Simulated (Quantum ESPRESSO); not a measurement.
# Angle-resolved view of the (110) face of CsCl-type AlRu (12-atom slab), part 4 of 5

How far below the vacuum do the levels of the (110) face of CsCl-type AlRu (12-atom slab) lie, and where along the normal do they sit?

Quantum ESPRESSO 7.5; DFT, PBEsol, plane waves, ultrasoft GBRV pseudopotentials, scalar-relativistic.

So far: The structure; Relaxing the atoms; Self-consistent run; Planar potential and vacuum level; Projected DOS and spectra.

**5. Projected DOS and spectra (continued)**

Shapes are the site's partial DOS without matrix elements, which overweights lines from ligand s bands. The intensity by emission energy less the core level's binding energy, zero at the Fermi level; read off at these points; values in % of the unpolarised maximum:

| emission energy less the core level's binding energy (eV) | Al K-beta | Al K-beta, E along x | Al K-beta, E along y | Al K-beta, E along z | Al L2,3 | Ru L-beta2 |
| --- | --- | --- | --- | --- | --- | --- |
| -11.00 | 1.23 | 1.27 | 1.24 | 1.17 | 0.789 | 2.71 |
| -10.50 | 1.59 | 1.65 | 1.61 | 1.52 | 1.20 | 3.09 |
| -10.00 | 2.27 | 2.33 | 2.29 | 2.18 | 2.41 | 3.57 |
| -9.50 | 3.75 | 3.85 | 3.80 | 3.61 | 7.33 | 4.18 |
| -9.00 | 6.44 | 6.60 | 6.56 | 6.16 | 12.9 | 4.99 |
| -8.50 | 9.87 | 10.3 | 10.1 | 9.19 | 17.0 | 6.06 |
| -8.00 | 13.6 | 14.0 | 14.1 | 12.8 | 20.0 | 7.55 |
| -7.50 | 18.0 | 18.7 | 18.4 | 17.0 | 25.8 | 9.64 |
| -7.00 | 22.1 | 22.9 | 22.6 | 20.7 | 30.8 | 12.6 |
| -6.50 | 27.3 | 28.5 | 27.5 | 26.0 | 48.0 | 16.7 |
| -6.00 | 32.3 | 33.4 | 32.5 | 31.0 | 92.3 | 21.6 |
| -5.50 | 36.3 | 40.0 | 35.0 | 33.9 | 84.5 | 26.5 |
| -5.00 | 40.3 | 44.0 | 41.3 | 35.5 | 34.7 | 32.0 |
| -4.50 | 54.4 | 59.1 | 59.0 | 45.2 | 15.6 | 40.0 |
| -4.00 | 85.9 | 92.4 | 91.5 | 73.7 | 14.3 | 51.1 |
| -3.67 | 99.7 | 109 | 103 | 87.3 | 14.0 | 59.2 |
| -3.57 | 99.7 | 110 | 102 | 87.5 | 13.1 | 61.5 |
| -3.50 | 98.5 | 109 | 100 | 86.5 | 12.5 | 63.1 |
| -3.00 | 78.8 | 87.3 | 74.8 | 74.3 | 5.79 | 73.2 |
| -2.50 | 65.6 | 62.7 | 56.0 | 78.0 | 7.65 | 82.1 |
| -2.00 | 63.7 | 59.2 | 58.3 | 73.7 | 9.93 | 91.3 |
| -1.50 | 65.6 | 57.5 | 68.8 | 70.4 | 7.68 | 98.6 |
| -1.00 | 56.6 | 46.8 | 57.4 | 65.7 | 5.29 | 98.8 |
| -0.50 | 40.2 | 37.5 | 37.1 | 45.8 | 3.65 | 87.1 |
| 0.00 | 19.9 | 19.7 | 17.7 | 20.9 | 1.24 | 65.2 |
| 0.50 | 6.51 | 6.27 | 6.07 | 6.92 | 0.303 | 43.5 |
| 1.00 | 3.65 | 3.52 | 3.49 | 3.87 | 0.247 | 28.7 |

Window up to 3.0 eV. Shell moments, by row:

| element | shell | occupied states an atom | centre of occupied part (eV) | rms width of occupied part (eV) | centre up to the window's top (eV) | rms width up to the window's top (eV) |
| --- | --- | --- | --- | --- | --- | --- |
| Al | 3s | 0.5777 | -5.868 | 1.703 | -5.375 | 2.551 |
| Al | 3p | 1.495 | -3.508 | 1.971 | -2.442 | 2.8 |
| Ru | 5s | 0.4648 | -5.002 | 2.61 | -3.943 | 3.44 |
| Ru | 5p | 1.181 | -3.911 | 2.455 | -2.432 | 3.235 |
| Ru | 4d | 7.187 | -2.068 | 1.507 | -1.443 | 1.951 |

Broadened DOS, unweighted empty DOS against E, zero at the Fermi level; read off at these points:

| E (eV) | broadened DOS, unweighted empty DOS (states/eV/cell) |
| --- | --- |
| -0.97 | 3.5e-5 |
| -0.87 | 2.9e-4 |
| -0.77 | 0.00191 |
| -0.57 | 0.0448 |
| -0.47 | 0.160 |
| -0.37 | 0.467 |
| -0.27 | 1.13 |
| -0.17 | 2.24 |
| -0.07 | 3.73 |
| 0.03 | 5.25 |
| 0.13 | 6.33 |
| 0.23 | 6.70 |
| 0.33 | 6.41 |
| 0.43 | 5.75 |
| 0.53 | 5.02 |
| 0.63 | 4.39 |
| 0.83 | 3.67 |
| 0.93 | 3.57 |
| 1.03 | 3.61 |
| 1.13 | 3.68 |
| 1.23 | 3.70 |
| 1.33 | 3.62 |
| 1.53 | 3.19 |
| 1.63 | 2.98 |
| 1.73 | 2.90 |
| 1.83 | 3.02 |
| 1.93 | 3.37 |
| 2.03 | 3.93 |
| 2.23 | 5.29 |
| 2.33 | 5.82 |
| 2.43 | 6.11 |

Recipe: projected DOS times atomic cross section and asymmetry factor (linear light, 10° from the polarisation), occupied states only, Fermi edge at 20 K, a Lorentzian width of 0.05 eV growing by 0.05 eV per eV of binding energy, and a resolution of 0.15 eV. Each atom is damped by exp[−depth/(λ cos θ)], θ = 30° from the normal, λ from the universal curve. Curves are cut 10 eV under the photon energy, above any shell that the free atom's threshold puts out of reach, or at the lower edge of the window: 11.2 eV at 21.2 eV, 11.4 eV at 150 eV, 11.4 eV at 1486.7 eV, 11.4 eV at 2150 eV and 11.4 eV at 5950 eV. Matrix elements of the solid and inelastic losses aren't modelled, nor non-dipole terms, which matter above 3 keV.

How the area divides among the shells (%):

| shell | 21.2 eV | 150 eV | 1486.7 eV | 2150 eV | 5950 eV |
| --- | --- | --- | --- | --- | --- |
| Al 3s | 0.9 | 9.9 | 2.7 | 3.4 | 7.7 |
| Al 3p | 0.3 | 14.3 | 0.5 | 0.4 | 0.3 |
| Ru 5s | 0.1 | 2.5 | 1.5 | 2.4 | 10.4 |
| Ru 5p | 1.0 | 0.8 | 1.1 | 1.6 | 4.0 |
| Ru 4d | 97.8 | 72.4 | 94.1 | 92.1 | 77.6 |

At the Fermi level the DOS is 11.19 states/eV a cell, and on the broadened curves Ru 4d holds 83 % of the total there.

**6. Bands by layer**

The bands are solved at chosen points on the fixed potential, and their plane-wave coefficients give each state's share by layer.

Contents of bands.in:

```
&control
  calculation = 'bands'
  prefix = 'pes'
  outdir = './tmp'
  pseudo_dir = './pp'
  verbosity = 'high'
/
&system
  ibrav = 0
  nat = 12
  ntyp = 2
  ecutwfc = 40.0
  ecutrho = 200.0
  occupations = 'smearing'
  nbnd = 68
  smearing = 'fd'
  degauss = 0.00367
/
&electrons
  conv_thr = 7.2e-08
  mixing_beta = 0.3
  electron_maxstep = 120
  mixing_mode = 'local-TF'
  diago_full_acc = .true.
/
ATOMIC_SPECIES
Al 26.9815 al_pbesol_v1.uspp.F.UPF
Ru 101.0700 ru_pbesol_v1.2.uspp.F.UPF
CELL_PARAMETERS angstrom
 2.991600160 0.000000000 0.000000000
 0.000000000 4.230762830 0.000000000
 0.000000000 0.000000000 26.576906120
ATOMIC_POSITIONS crystal
Al 1.000000000 0.000000000 0.697113980
Ru 0.500000000 0.500000000 0.696257730
Al 1.000000000 0.500000000 0.618346020
Ru 0.500000000 0.000000000 0.618051630
Al 1.000000000 0.000000000 0.539797350
Ru 0.500000000 0.500000000 0.539797350
Al 1.000000000 0.500000000 0.460202650
Ru 0.500000000 0.000000000 0.460202650
Al 1.000000000 0.000000000 0.381653980
Ru 0.500000000 0.500000000 0.381948370
Al 1.000000000 0.500000000 0.302886020
Ru 0.500000000 0.000000000 0.303742270
K_POINTS crystal
36
 0.50000000 0.00000000 0.00000000 1
 0.45000000 0.00000000 0.00000000 1
 0.40000000 0.00000000 0.00000000 1
 0.35000000 0.00000000 0.00000000 1
 0.30000000 0.00000000 0.00000000 1
 0.25000000 0.00000000 0.00000000 1
 ! [... 28 more points ...]
 0.50000000 0.12500000 0.00000000 1
 0.50000000 0.06250000 0.00000000 1
```

On the command line:

```console
$ OMP_NUM_THREADS=1 mpirun -n 4 pw.x -nk 4 -in bands.in > bands.out
```

Output:

```text
[banner, memory and clock lines left out]
Program PWSCF v.7.5 starts

          URL

     Atomic positions and unit cell read from directory:
     ./tmp/pes.save/

     Message from routine setup:
     using ibrav=0 with symmetry is DISCOURAGED, use correct ibrav instead

     G-vector sticks info

     bravais-lattice index     =            0
     lattice parameter (alat)  =       5.6533  a.u.
     unit-cell volume          =    2269.9864 (a.u.)^3
     number of atoms/cell      =           12
     number of atomic types    =            2
     number of electrons       =       114.00
     number of Kohn-Sham states=           68
     kinetic-energy cutoff     =      40.0000  Ry
     charge density cutoff     =     200.0000  Ry
     Exchange-correlation= SLA  PW   PSX  PSC
                           (   1   4  10   8   0   0   0)

     celldm(1)=   5.653305  celldm(2)=   0.000000  celldm(3)=   0.000000
     celldm(4)=   0.000000  celldm(5)=   0.000000  celldm(6)=   0.000000

     crystal axes: (cart. coord. in units of alat)
               a(1) = (   1.000000   0.000000   0.000000 )
               a(2) = (   0.000000   1.414214   0.000000 )
               a(3) = (   0.000000   0.000000   8.883843 )

     reciprocal axes: (cart. coord. in units 2 pi/alat)
               b(1) = (  1.000000  0.000000  0.000000 )
               b(2) = (  0.000000  0.707107  0.000000 )
               b(3) = (  0.000000  0.000000  0.112564 )

     PseudoPot. # 1 for Al read from file:
     ./pp/al_pbesol_v1.uspp.F.UPF
     Pseudo is Ultrasoft + core correction, Zval =  3.0
     Generated by new atomic code, or converted to UPF format
     Using radial grid of  893 points,  3 beta functions with:
                l(1) =   0
                l(2) =   1
                l(3) =   2
     Q(r) pseudized with  8 coefficients,  rinner =    0.900   0.900   0.900
                                                       0.900   0.900

     PseudoPot. # 2 for Ru read from file:
     ./pp/ru_pbesol_v1.2.uspp.F.UPF
     Pseudo is Ultrasoft + core correction, Zval = 16.0
     Generated by new atomic code, or converted to UPF format
     Using radial grid of  967 points,  6 beta functions with:
                l(1) =   0
                l(2) =   0
                l(3) =   1
                l(4) =   1
                l(5) =   2
                l(6) =   2
     Q(r) pseudized with  8 coefficients,  rinner =    1.300   1.300   1.300
                                                       1.300   1.300

     atomic species   valence    mass     pseudopotential
     Al                3.00    26.98150     Al( 1.00)
     Ru               16.00   101.07000     Ru( 1.00)

      8 Sym. Ops., with inversion, found ( 4 have fractional translation)

                                    s                        frac. trans.

      isym =  1     identity

 cryst.   s( 1) = (     1          0          0      )
                  (     0          1          0      )
                  (     0          0          1      )

 cart.    s( 1) = (  1.0000000  0.0000000  0.0000000 )
                  (  0.0000000  1.0000000  0.0000000 )
                  (  0.0000000  0.0000000  1.0000000 )

      isym =  2     180 deg rotation - cart. axis [0,0,1]

 cryst.   s( 2) = (    -1          0          0      )
                  (     0         -1          0      )
                  (     0          0          1      )

 cart.    s( 2) = ( -1.0000000  0.0000000  0.0000000 )
                  (  0.0000000 -1.0000000  0.0000000 )
                  (  0.0000000  0.0000000  1.0000000 )

      isym =  3     180 deg rotation - cart. axis [0,1,0]

 cryst.   s( 3) = (    -1          0          0      )    f =(  0.0000000 )
                  (     0          1          0      )       ( -0.5000000 )
                  (     0          0         -1      )       ( -0.0000000 )

 cart.    s( 3) = ( -1.0000000  0.0000000  0.0000000 )    f =(  0.0000000 )
                  (  0.0000000  1.0000000  0.0000000 )       ( -0.7071070 )
                  (  0.0000000  0.0000000 -1.0000000 )       ( -0.0000000 )

      isym =  4     180 deg rotation - cart. axis [1,0,0]

 cryst.   s( 4) = (     1          0          0      )    f =(  0.0000000 )
                  (     0         -1          0      )       (  0.5000000 )
                  (     0          0         -1      )       ( -0.0000000 )

 cart.    s( 4) = (  1.0000000  0.0000000  0.0000000 )    f =(  0.0000000 )
                  (  0.0000000 -1.0000000  0.0000000 )       (  0.7071070 )
                  (  0.0000000  0.0000000 -1.0000000 )       ( -0.0000000 )

      isym =  5     inversion

 cryst.   s( 5) = (    -1          0          0      )    f =(  0.0000000 )
                  (     0         -1          0      )       (  0.5000000 )
                  (     0          0         -1      )       ( -0.0000000 )

 cart.    s( 5) = ( -1.0000000  0.0000000  0.0000000 )    f =(  0.0000000 )
                  (  0.0000000 -1.0000000  0.0000000 )       (  0.7071070 )
                  (  0.0000000  0.0000000 -1.0000000 )       ( -0.0000000 )

      isym =  6     inv. 180 deg rotation - cart. axis [0,0,1]

 cryst.   s( 6) = (     1          0          0      )    f =(  0.0000000 )
                  (     0          1          0      )       ( -0.5000000 )
                  (     0          0         -1      )       ( -0.0000000 )

[...]
11        Al     tau(  11) = (  1.0000000  0.5000000  0.3028860  )
        12        Ru     tau(  12) = (  0.5000000  0.0000000  0.3037423  )

     number of k points=    36  Fermi-Dirac smearing, width (Ry)=  0.0037
                       cart. coord. in units 2pi/alat
        k(    1) = (   0.5000000   0.0000000   0.0000000), wk =   0.0555556
        k(    2) = (   0.4500000   0.0000000   0.0000000), wk =   0.0555556
        k(    3) = (   0.4000000   0.0000000   0.0000000), wk =   0.0555556
        k(    4) = (   0.3500000   0.0000000   0.0000000), wk =   0.0555556
        k(    5) = (   0.3000000   0.0000000   0.0000000), wk =   0.0555556
        k(    6) = (   0.2500000   0.0000000   0.0000000), wk =   0.0555556
        k(    7) = (   0.2000000   0.0000000   0.0000000), wk =   0.0555556
        k(    8) = (   0.1500000   0.0000000   0.0000000), wk =   0.0555556
        k(    9) = (   0.1000000   0.0000000   0.0000000), wk =   0.0555556
        k(   10) = (   0.0500000   0.0000000   0.0000000), wk =   0.0555556
[...]
cryst. coord.
[...]
k(   32) = (   0.5000000   0.3125000   0.0000000), wk =   0.0555556
        k(   33) = (   0.5000000   0.2500000   0.0000000), wk =   0.0555556
        k(   34) = (   0.5000000   0.1875000   0.0000000), wk =   0.0555556
        k(   35) = (   0.5000000   0.1250000   0.0000000), wk =   0.0555556
        k(   36) = (   0.5000000   0.0625000   0.0000000), wk =   0.0555556

     Dense  grid:   108241 G-vectors     FFT dimensions: (  25,  36, 240)

     Smooth grid:    77573 G-vectors     FFT dimensions: (  24,  36, 216)

     Dynamical RAM for                 wfc:      10.06 MB

     Dynamical RAM for     wfc (w. buffer):      10.06 MB

     Dynamical RAM for           str. fact:       3.30 MB

     Dynamical RAM for           local pot:       0.00 MB

     Dynamical RAM for          nlocal pot:      23.97 MB

     Dynamical RAM for                qrad:       2.27 MB

     Dynamical RAM for          rho,v,vnew:       9.90 MB

     Dynamical RAM for           G-vectors:       6.79 MB

     Dynamical RAM for          h,s,v(r/c):       0.85 MB

     Dynamical RAM for          <psi|beta>:       0.17 MB

     Dynamical RAM for                 psi:      20.13 MB

     Dynamical RAM for                hpsi:      20.13 MB

     Dynamical RAM for                spsi:      20.13 MB

     Dynamical RAM for      wfcinit/wfcrot:      20.23 MB

     Dynamical RAM for           addusdens:      80.52 MB

     The potential is recalculated from file :
     ./tmp/pes.save/charge-density

     negative rho (up, down):  4.375E-01 0.000E+00
     Starting wfcs are  102 randomized atomic wfcs

     Band Structure Calculation
     Davidson diagonalization with overlap

     Computing kpt #:     1  of     9 on this pool

     Computing kpt #:     2  of     9 on this pool

     Computing kpt #:     3  of     9 on this pool

     Computing kpt #:     4  of     9 on this pool

     Computing kpt #:     5  of     9 on this pool

     Computing kpt #:     6  of     9 on this pool

     Computing kpt #:     7  of     9 on this pool

     Computing kpt #:     8  of     9 on this pool

     Computing kpt #:     9  of     9 on this pool

     ethr =  6.32E-11,  avg # of iterations = 34.8

     End of band structure calculation

          k = 0.5000 0.0000 0.0000 (  9660 PWs)   bands (ev):

   -66.5257 -66.5251 -66.4864 -66.4717 -66.3850 -66.3850 -36.7144 -36.7128
   -36.6641 -36.6560 -36.6500 -36.6403 -36.6345 -36.6262 -36.5971 -36.5971
   -36.5619 -36.5578 -36.4983 -36.4904 -36.4329 -36.4309 -36.3840 -36.3835
    -0.4524  -0.3554  -0.3363  -0.2123   0.0438   0.2095   0.3921   0.6474
     0.7011   0.9986   1.0669   1.2009   1.5482   1.6443   2.3418   2.5158
     2.8993   2.9651   2.9935   3.0292   3.5040   3.5987   4.0184   4.4704
     4.5016   4.6079   4.9018   5.1575   5.5052   5.5368   5.7683   6.0232
     6.4661   6.6256   7.2803   7.4932   7.5133   7.6647   7.9019   8.2478
     8.2490   8.7165   9.0054   9.5384

          k = 0.4500 0.0000 0.0000 (  9682 PWs)   bands (ev):

   -66.5261 -66.5255 -66.4868 -66.4720 -66.3854 -66.3854 -36.7094 -36.7078
   -36.6591 -36.6566 -36.6506 -36.6355 -36.6350 -36.6267 -36.5924 -36.5923
[...]
8.4746   8.6103   9.3528   9.5800

          k = 0.4000 0.0000 0.0000 (  9688 PWs)   bands (ev):

[...]
8.8018   8.8294   9.3415   9.4052

          k = 0.3500 0.0000 0.0000 (  9670 PWs)   bands (ev):

[...]
8.8185   9.0477   9.4480   9.9467

          k = 0.3000 0.0000 0.0000 (  9661 PWs)   bands (ev):

[...]
9.2650   9.3496   9.5496  10.1715

          k = 0.2500 0.0000 0.0000 (  9699 PWs)   bands (ev):

[...]
9.1435   9.9178   9.9336  10.0688

          k = 0.2000 0.0000 0.0000 (  9669 PWs)   bands (ev):

[...]
9.3539   9.8627  10.2884  10.3235

          k = 0.1500 0.0000 0.0000 (  9665 PWs)   bands (ev):

[...]
9.8431   9.9513  10.0139  10.1191

          k = 0.1000 0.0000 0.0000 (  9657 PWs)   bands (ev):

[...]
9.4232   9.8089   9.9523  10.4789

          k = 0.0500 0.0000 0.0000 (  9657 PWs)   bands (ev):

[...]
9.1365   9.6856   9.8459  10.2118

[...]
k = 0.5000 0.2210 0.0000 (  9706 PWs)   bands (ev):

[...]
7.4545   7.7466   9.2094   9.3065

          k = 0.5000 0.1768 0.0000 (  9690 PWs)   bands (ev):

[...]
7.6220   7.9433   9.1211   9.5358

          k = 0.5000 0.1326 0.0000 (  9690 PWs)   bands (ev):

[...]
8.0216   8.2858   8.8272   9.6587

          k = 0.5000 0.0884 0.0000 (  9686 PWs)   bands (ev):

[...]
8.3129   8.5924   8.7007   9.6845

          k = 0.5000 0.0442 0.0000 (  9666 PWs)   bands (ev):

[...]
-0.4120  -0.3744  -0.3488  -0.2372   0.0157   0.2464   0.3748   0.6320
     0.7319   1.0244   1.1011   1.2344   1.5862   1.6643   2.3444   2.5365
     2.9070   2.9106   3.0561   3.1711   3.5539   3.5562   3.9864   4.3094
     4.5986   4.6262   4.8713   5.1233   5.4693   5.5113   5.7732   5.9889
     6.4144   6.6442   7.2394   7.4881   7.4994   7.6406   7.8640   8.1987
     8.2991   8.6491   8.9550   9.6595

     XML data file, pseudopotentials, collected wavefunctions

                                        0.00s GPU  (     415 calls)
```

It took 1.9 min on 4 MPI ranks of Arm Neoverse V1, shared host; 7.7 min of CPU time.

A(k,E), total over k along the path and E. Zero: Fermi level.

Values in eV⁻¹, 12 rows by 16 columns, each cell a mean:
```
3.4 3.3 1.7 1.0 1.1 1.4 1.3 2.6 3.2 2.1 1.9 2.0 1.7 0.6 2.4 3.5
4.1 2.0 1.2 1.0 1.2 1.9 2.9 2.6 2.1 2.0 2.0 2.7 3.5 4.4 5.4 4.8
2.8 2.0 2.4 1.1 0.5 0.5 0.5 0.6 0.9 1.9 2.0 2.2 3.3 4.2 3.0 2.7
4.7 4.6 3.2 5.0 6.5 6.2 6.1 6.1 5.3 1.8 0.6 2.5 4.2 3.8 3.9 4.3
4.6 6.2 7.1 9.1 9.4 8.5 6.7 4.5 4.7 7.2 9.2 9.2 7.5 6.6 4.7 4.5
3.6 5.6 7.6 5.7 6.2 7.3 8.3 9.4 9.5 9.4 9.3 7.7 7.1 5.5 5.5 3.8
5.2 3.3 2.8 5.2 3.3 3.0 4.1 5.6 6.0 6.9 6.4 5.4 5.5 5.5 4.5 5.2
3.0 5.4 8.0 6.5 6.9 6.2 4.2 3.3 3.2 3.4 3.8 5.7 5.1 4.6 3.9 3.0
5.9 4.1 0.7 0.4 0.5 1.5 3.0 2.6 2.4 2.2 1.7 0.6 1.0 2.5 4.3 5.4
4.5 2.5 2.1 1.0 0.4 0.8 1.5 2.1 2.0 2.0 2.2 2.9 3.6 4.2 5.5 5.9
1.4 1.6 1.2 2.0 2.3 2.2 2.0 2.3 2.3 2.6 3.8 3.1 2.3 1.8 0.9 0.6
0.2 1.4 1.1 0.9 0.7 0.8 1.0 2.0 2.9 1.9 0.3 0.1 0.1 0.1 0.1 0.1
```
Columns: k along the path (Å⁻¹) from 0 to 3.59 (not evenly spaced); rows upwards: E (eV) from -7.7 to 3.60.

[end of part 4 of 5]

[Logs are printed without paths, hosts, clocks, repeated set-up lines and the standing remarks that a program may print on its own settings, such as how far it seeks lower states.]

[Hosts, paths, dates, database ids (printed as entryN), source tags and the programs' standing remarks are cut or masked in the printed files.]

[Maps of the electrostatic potential energy from the unnamed code leave out the sawtooth potential of an applied field or a dipole correction, so their vacuum need not be flat; work functions include it.]
